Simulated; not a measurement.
## Collinear magnetic orders of GdCBr: cost of one run

PBEsol with U = 6 eV on Gd f; plane-wave spin-polarised DFT, collinear, default PAW files, self-consistent single point. The cell holds 12 atoms.

This order needs a doubled cell of 12 atoms.

The input, input.yaml:

```yaml
crystal:
  lattice:
    - [7.0667450798, -3.85047799, 0.0]
    - [7.0667450798, 0.0, 0.0]
    - [-1.7929164758, 0.0, 10.1504166583]
  atoms:
    - { symbol: Gd, position: [0.0, 0.40986294, 0.14524752], spin: 7.0 }
    - { symbol: Gd, position: [0.5, 0.40986294, 0.14524752], spin: -7.0 }
    - { symbol: Gd, position: [0.0, 0.59013706, 0.85475248], spin: 7.0 }
[... 3 atom lines left out ...]
    - { symbol: C, position: [0.0, 0.91230968, 0.9639039] }
    - { symbol: C, position: [0.5, 0.91230968, 0.9639039] }
    - { symbol: Br, position: [0.0, 0.79970188, 0.33109909] }
    - { symbol: Br, position: [0.5, 0.79970188, 0.33109909] }
    - { symbol: Br, position: [0.0, 0.20029812, 0.66890091] }
    - { symbol: Br, position: [0.5, 0.20029812, 0.66890091] }
magnetization:
  spin_polarized: true
kpoints:
  mp_grid: { grid: [4, 8, 4] }
hamiltonian:
  xc: pbesol
  hubbard:
    sites: [{ species: Gd, l: f, u_eff: 6.0 }]
    projectors: ortho-atomic
scf:
  occupations: { method: fermi_dirac, width: 0.1 }
  lower_state_search: "off"
checkpoint:
  write: ground.run
  compress: false
  write_wavefunctions: false
  write_every: 100000
```

The run is started by

```console
dft run input.yaml --threads 4 --pin off --max-ram 8192MiB --backend cpu --events-out ev --progress --plain --runs-dir out
```

The cutoff in use is 420 eV. For reference, a run of the same kind (12 atoms, 68 k-points, 87 bands, 5,405 plane waves and two spins; 18 SCF cycles) took 56 s and 2.8 GiB on the same hardware.

**Question.** How long does this run take on 4 threads of Arm Neoverse V2, shared host, and how much memory does it need?

A cutoff of 420 eV is a sphere of radius 10.5 Å⁻¹, so a cell of 276 Å³ holds about V·G³/6π² = 5,398 plane waves. Symmetry cuts the 4×8×4 mesh from 128 to 46 points. The run has 46 k-points, 87 bands, 5,411 plane waves and two spins. Taking the work of a cycle as k-points × spins × bands × plane waves, that is 0.68 times the reference, or 38 s at the reference's 18 cycles. The run needed as many. One copy of the wavefunctions takes 0.65 GiB at 16 bytes a coefficient, against 0.95 GiB in the reference; grids, projectors and work arrays come on top. Measured: about 39 s, with a peak of 2.2 GiB. The estimate holds within 25 %.

[Logs and program files are shortened in this print: banners, set-up blocks, solver, clock and traceback lines can be left out without a mark of their own.]

[Logs are printed without paths, hosts, clocks, repeated set-up lines and the standing remarks that a program may print on its own settings, such as how far it seeks lower states.]

[Hosts, paths, dates, database ids (printed as entryN), source tags and the programs' standing remarks are cut or masked in the printed files.]

[Where a cell is said to come from a database of computed structures, the database is the Materials Project.]
